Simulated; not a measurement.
# The vacancy V_O in Na3BrO (Pm-3m) at charge 0, part 2 of 2

How does the lattice of Na3BrO (Pm-3m) respond to V_O at charge 0, and which states lie at the filling edge? The model is a cell of 60 host atoms with 1 O taken out.

Plane-wave PAW DFT, PBEsol; relaxation and single points of a defect supercell.

So far: Starting point; Geometry, PBEsol.

## 3. Single point

Level of this step: plane-wave PAW DFT, PBEsol; single point of a neutral defect supercell on the structure relaxed with PBEsol.

The relaxed structure is kept and the sampling changed to a 2×2×2 shifted mesh. This run also reports how far each state near the gap is spread.

The sampling is now a 2×2×2 shifted mesh.

Contents of q0.point/input.yaml:

```yaml
crystal:
  checkpoint: "../q0.relax.run"
  host: checkpoint
basis:
  ecutwfc: 420
  xc_grid: 2
hamiltonian:
  xc: pbesol
kpoints:
  mp_grid: { grid: [2, 2, 2], shift: [0.5, 0.5, 0.5] }
scf:
  occupations: { method: fermi_dirac, width: 0.01 }
  max_iter: 60
output:
  forces: true
  eigenvalues: true
  charged_corrections:
    epsilon: 3.26
    static_epsilon: 9.4
    defect_position: [0.666667, 0.416667, 0.75]
  eigenstates: { localisation: true }
  populations: true
  band_densities: [{ bands: [v1, v1] }, { bands: [c1, c1] }]
  write_density: true
  write_potential: true
  volumetric_format: npy
checkpoint:
  read: "../q0.relax.run"
  write: "../q0.point.run"
  compress: false
  write_wavefunctions: false
  write_every: 100000
```

The run is started by

```console
$ dft run input.yaml --threads 4 --pin off --max-ram 14131MiB --backend cpu --events-out ev --progress --plain --runs-dir out
```

Numbers of over 12 decimals in the logs are rounded to 6 here.

The program printed:

```text
[...]
crystal.checkpoint: the structure is that of <dir>, a `relax` run, at its step 4: its result, under pbesol at a charge of 0 e; 59 atoms read, 0 with a starting moment; crystal.structure_sha256 for this input is
[...]
Crystal: 59 atoms, lattice volume = 1124.429 Å³
Basis set: ecut = 420 eV, 22007 PW (Γ), exchange–correlation on 144×180×128 points (8 copies of the dense FFT grid, shifted against one another)
Bands: 296, of which v1, the nominal top of the filled ones, is band 237 counted from 1 (236 counted from 0)
Symmetry: 1 space group operations
[...]
k-points: 4 of 8 (time reversal used)
[...]
SCF iter   1: F=—  HF=-92188.605691 eV  |F-HF|=—  |Δ(HF+E_count)|=         —  Δρ=3.09e-4  dr2=4.00e-3  ethr=4.40e-7  ⟨swp⟩=5.5  Hψ=7716  notcnv=0
eigensolver tolerance schedule calibrated: the retry pair's looser diagonalisation under-reported the residual by θ = 0.48 (0.12/decade); [...]
[...]
SCF iter   2: F=—  HF=-92188.604921 eV  |F-HF|=—  |Δ(HF+E_count)|=   7.70e-4  Δρ=1.60e-4  dr2=1.09e-3  ethr=4.40e-7  ⟨swp⟩=2.0  Hψ=1188  notcnv=0
[...]
SCF iter   6: F=-92188.602949 eV  HF=-92188.602949 eV  |F-HF|=1.09e-8  |Δ(HF+E_count)|=   5.80e-8  Δρ=1.35e-6  dr2=2.31e-8  ethr=1.37e-11  ⟨swp⟩=13.8  Hψ=8089  notcnv=0
SCF 1 converged in 6 iterations: F = -92188.602949 eV  dr2 = 2.31e-8
[...]
SCF converged after 6 iterations
Free energy (F): -92188.602949 eV
[...]
Internal energy: -92188.602949 eV  (E = F + TS)
E sigma→0 (E₀):  -92188.602949 eV
Fermi energy:    5.680084 eV
[...]
--- Forces (eV/Å), atoms counted from 1 ---
  atom   1  Na    -0.00334925    -0.00522941     0.00279793
  atom   2  Na    -0.00014399     0.00224822    -0.00007058
  [... 6 atoms left out ...]
  atom   9  Na    -0.00826424     0.00591676     0.02742743
  [... 8 atoms left out ...]
  atom  18  Na     0.02260595     0.00169771    -0.00033791
  [... 1 atom left out ...]
  atom  20  Na     0.00384241    -0.02026436    -0.00532949
  [... 3 atoms left out ...]
  atom  24  Na     0.00082353    -0.00809229    -0.02632144
  [... 2 atoms left out ...]
  atom  27  Br    -0.00902832    -0.00646402     0.00872924
  [... 11 atoms left out ...]
  atom  39  Br    -0.01166212    -0.01023799    -0.00856478
  [... 1 atom left out ...]
  atom  41  Br     0.00614503    -0.00300209    -0.00860319
  [... 4 atoms left out ...]
  atom  46  Na    -0.01734980    -0.00738410     0.00254178
  [... 3 atoms left out ...]
  atom  50  Na     0.00503356     0.01477697     0.00768571
  [... 3 atoms left out ...]
  atom  54  Br    -0.01246467     0.00540780     0.01255236
  [... 5 atoms left out ...]
  max |Σ_I F_I| component: 1.94e-5 eV/Å
--- Band table (eV) ---
[...]
[... further k-points left out ...]
--- Löwdin populations: 59 sites ---
  site symbol       q [e]
     0     Na      8.3426
     1     Na      8.3420
  [... 6 atoms left out ...]
     8     Na      8.5052
  [... 8 atoms left out ...]
    17     Na      8.4964
  [... 1 atom left out ...]
    19     Na      8.4978
  [... 3 atoms left out ...]
    23     Na      8.5045
  [... 2 atoms left out ...]
    26     Br      7.5559
  [... 11 atoms left out ...]
    38     Br      7.5559
  [... 1 atom left out ...]
    40     Br      7.5559
  [... 4 atoms left out ...]
    45     Na      8.4975
  [... 3 atoms left out ...]
    49     Na      8.4975
  [... 3 atoms left out ...]
    53     Br      7.5560
  [... 5 atoms left out ...]
  spilling = 0.004595 (of n_electrons = 474.000000)
--- Band densities, each state counted as filled ---
  window                                       electrons  max residual (eV)  cut levels
  bands: [v1, v1]                               2.000000             2.6e-9           0
  bands: [c1, c1]                               2.000000             2.9e-4           0
```

Wall time 92 s (4 threads of Arm Neoverse V1, shared host); peak memory 5.5 GiB.

Reading the cycles: dr2 is the Hartree energy of the density residual (eV), the measure of convergence; HF is the Harris–Foulkes estimate of the energy, which meets the free energy F at convergence.

Under PBEsol at a 2×2×2 shifted mesh the largest force component on this structure is 0.03 eV/Å.

From eigenstates.tsv, first k-point; energies on the run's zero. The participation number counts the atoms that a state is spread over, of 59; bands count from 0.

| spin | band | energy (eV) | occupation | participation | largest share on | share |
| --- | --- | --- | --- | --- | --- | --- |
| both | 231 | 3.359 | 2.00 | 11.0 | O44 | 0.19 |
| both | 232 | 3.373 | 2.00 | 8.9 | O44 | 0.21 |
| both | 233 | 3.382 | 2.00 | 10.1 | O13 | 0.20 |
| both | 234 | 3.424 | 2.00 | 13.9 | O13 | 0.12 |
| both | 235 | 3.439 | 2.00 | 9.2 | O44 | 0.22 |
| both | 236 | 5.062 | 2.00 | 11.2 | Na9 | 0.12 |
| both | 237 | 6.382 | 0.00 | 53.2 | Na20 | 0.04 |
| both | 238 | 6.787 | 0.00 | 41.3 | Na46 | 0.06 |
| both | 239 | 7.058 | 0.00 | 30.4 | Na9 | 0.08 |
| both | 240 | 7.501 | 0.00 | 31.3 | Na50 | 0.09 |
| both | 241 | 7.552 | 0.00 | 46.9 | Na20 | 0.04 |

Under PBEsol at the first k-point of a 2×2×2 shifted mesh, the highest filled state is spread over 11 of 59 atoms, and the lowest empty one, 1.32 eV above it, is spread over 53 of 59 atoms.

Löwdin populations of the atoms near the centre, and their excess over far atoms of the same element, which can also hold differences between inequivalent host sites (the log counts sites from 0):

```
atom  distance from the centre (Å)  electrons  excess
 Na9                          2.34      8.505   0.165
Na24                          2.34      8.505   0.164
Na50                          2.36      8.498   0.157
Na20                          2.37      8.498   0.157
Na18                          2.37      8.496   0.156
Na46                          2.38      8.498   0.157
Br54                          3.96      7.556   0.016
Br39                          3.96      7.556   0.016
```

Smooth density of the highest filled band in the bc plane at fractional x = 0.667, through the centre, with atoms of Na and Br and O within 0.45 Å of it.

Ten steps, logarithmic in the rise over the least value, from '0' (0.000 Å⁻³) to '9' (0.069 Å⁻³), each cell a mean:
```
122212675134547855541366412221100100
011014653246776667653146530111000000
000002321467888888775313320000000000
000000013578899999876420000000000000
000000134678999999987542100000012221
000001235678999999987643100000034441
000000135678999999987642100000023331
000000024678999999886531000000001110
000001112567889998876411110000000000
000014541356777777764135530000000000
111114664135655656652267521111100000
123330465224447963430466023322101100
124454155202224532210354255432100100
123454232001112321110132355432100000
123443100000111111100000244321100000
112332100000124431000000223221112221
111221100000137852000001122211135652
111111100000026841000001111111257774
111121100000037851000001112111247763
112222100000135641000001122211124431
122333100000112321000000233321011110
123444111001111211100011244432100000
124554244101223422210243355432100000
123443265213337853320465044432101100
```
Columns run along b (12.8 Å), rows up along c (9.1 Å). Atoms in or near the plane, at fractional coordinates: Na at (0.42, 0.01), Br at (0.16, 0.00), O at (0.42, 0.25), Na at (0.42, 0.49), Br at (0.16, 0.50), Na at (0.92, 0.00), Br at (0.67, 0.00), O at (0.92, 0.25), Na at (0.92, 0.50), Br at (0.67, 0.50), O at (0.92, 0.75).

Smooth density of the lowest empty band in the bc plane at fractional x = 0.667, through the centre, with atoms of Na and Br and O within 0.45 Å of it.

Values in units of 1e-2 Å⁻³, 13 rows by 16 columns, each cell a mean:
```
0.1 0.2 0.4 0.1 0.1 0.2 0.3 0.2 0.2 0.1 0.2 0.4 0.1 0.1 0.1 0.1
0.2 0.1 0.1 0.1 0.3 0.5 0.7 0.6 0.4 0.2 0.1 0.1 0.1 0.1 0.1 0.1
0.1 0.2 0.2 0.2 0.4 0.8 1.0 1.0 0.6 0.3 0.1 0.2 0.2 0.1 1.0 0.3
0.1 0.2 0.2 0.2 0.4 0.8 1.1 1.0 0.6 0.3 0.2 0.2 0.2 0.1 1.3 0.4
0.1 0.1 0.1 0.1 0.3 0.6 0.8 0.7 0.5 0.2 0.1 0.1 0.2 0.1 0.1 0.1
0.1 0.1 0.4 0.1 0.1 0.3 0.3 0.3 0.2 0.1 0.2 0.3 0.1 0.1 0.1 0.1
0.1 0.3 0.5 0.2 0.1 0.1 0.4 0.2 0.1 0.1 0.2 0.7 0.1 0.1 0.3 0.1
0.2 0.2 0.5 0.2 0.1 0.1 0.0 0.0 0.1 0.1 0.3 0.4 0.1 0.1 0.1 0.1
0.1 0.1 0.1 0.1 0.1 0.1 0.1 0.1 0.1 0.1 0.1 0.1 0.1 0.1 0.1 0.1
0.1 0.2 0.2 0.2 0.2 0.1 1.3 0.7 0.1 0.2 0.2 0.2 0.2 0.0 1.1 0.3
0.1 0.1 0.1 0.1 0.1 0.1 0.3 0.2 0.1 0.2 0.1 0.1 0.2 0.1 0.3 0.1
0.2 0.1 0.3 0.1 0.1 0.1 0.0 0.0 0.1 0.1 0.2 0.3 0.1 0.1 0.0 0.1
0.1 0.3 0.6 0.2 0.1 0.1 0.3 0.1 0.1 0.1 0.3 0.7 0.1 0.1 0.2 0.1
```
Columns run along b (12.8 Å), rows up along c (9.1 Å). Atoms in or near the plane, at fractional coordinates: Na at (0.42, 0.01), Br at (0.16, 0.00), O at (0.42, 0.25), Na at (0.42, 0.49), Br at (0.16, 0.50), Na at (0.92, 0.00), Br at (0.67, 0.00), O at (0.92, 0.25), Na at (0.92, 0.50), Br at (0.67, 0.50), O at (0.92, 0.75).

Valence density in the bc plane at fractional x = 0.667, through the centre, with atoms of Na and Br and O within 0.45 Å of it. It is the smooth field of the valence electrons, not physical close to the nuclei.

Values in e/Å³, 13 rows by 16 columns, each cell a mean:
```
 0  0  1  1  0  0  4  1  0  0  1  1  0  0  5  2
 0  0  0  0  0  0  0  0  0  0  0  0  0  0  0  0
 0  0  0  0  0  0  0  0  0  0  0  0  0  0  3  2
 0  0  0  0  0  0  0  0  0  0  0  0  0  0  4  2
 0  0  0  0  0  0  0  0  0  0  0  0  0  0  0  0
 0  0  1  1  0  0  2  1  0  0  1  1  0  0  3  1
 0  1  1  1  0  0 11  4  0  1  1  1  0  0 11  4
 0  0  1  1  0  0  1  1  0  0  1  1  0  0  1  0
 0  0  0  0  0  0  1  1  0  0  0  0  0  0  1  1
 0  0  0  0  0  0  5  2  0  0  0  0  0  0  5  2
 0  0  0  0  0  0  2  1  0  0  0  0  0  0  2  1
 0  0  1  0  0  0  1  0  0  0  1  1  0  0  0  0
 0  1  1  1  0  0 10  4  0  1  1  1  0  0  9  3
```
Columns run along b (12.8 Å), rows up along c (9.1 Å). Atoms in or near the plane, at fractional coordinates: Na at (0.42, 0.01), Br at (0.16, 0.00), O at (0.42, 0.25), Na at (0.42, 0.49), Br at (0.16, 0.50), Na at (0.92, 0.00), Br at (0.67, 0.00), O at (0.92, 0.25), Na at (0.92, 0.50), Br at (0.67, 0.50), O at (0.92, 0.75).

From the caveats of place-levels on the PBEsol run of this state at a 2×2×2 shifted mesh, each cut to its opening words:

- charge 0: its alignment with the host at atomic sites is doubtful: the mean over the far sites moves by -0.0672 eV from their farther parts to their nearer, more than [...]

## 4. Summary of results

* charge: 0
* total moment: none, the run has no spin polarisation
* energy gained in the first finished relaxation of this state as set up: 0.35 eV, from the randomly displaced start
* largest displacement from the ideal sites: 0.11 Å
* atoms nearest to the centre: Na 2.34, Na 2.34, Na 2.36, Na 2.37, Na 2.37, Na 2.38 Å
* highest filled state at the first k-point: spread over 11 of 59 atoms
* lowest empty state at the first k-point: 1.32 eV above it, spread over 53 of 59 atoms

What this shows: At charge 0 the cell relaxes by 0.35 eV from its start (a figure that depends in part on that start) in its first finished relaxation; after the last one (PBEsol) atoms stand up to 0.11 Å from the ideal sites; at the first k-point the highest filled state is spread over 11 of 59 atoms and the lowest empty one lies 1.32 eV above it. place-levels (PBEsol) holds charge 0 at 0 μB, and puts (+1/0) at 1.53 eV and (0/−1) at 1.98 eV (with band filling) above the valence top, with a gap of 1.94 eV. The energy fell by 0.347 eV from the randomly displaced start; against the sites as typed, Na46 ends farthest off, by 0.11 Å, once the mean shift is taken out. Limits: PBEsol makes the gap too small and tends to spread out bound carriers.

[Logs are printed without paths, hosts, clocks, repeated set-up lines and the standing remarks that a program may print on its own settings, such as how far it seeks lower states.]

[Hosts, paths, dates, database ids (printed as entryN), source tags and the programs' standing remarks are cut or masked in the printed files.]

[A defect's name tells the site on which it was built; relaxed atoms can leave that site.]

[For some hosts the program warned that the k-mesh of the response run may be too coarse for force constants and the static dielectric constant; such warnings are not shown here.]
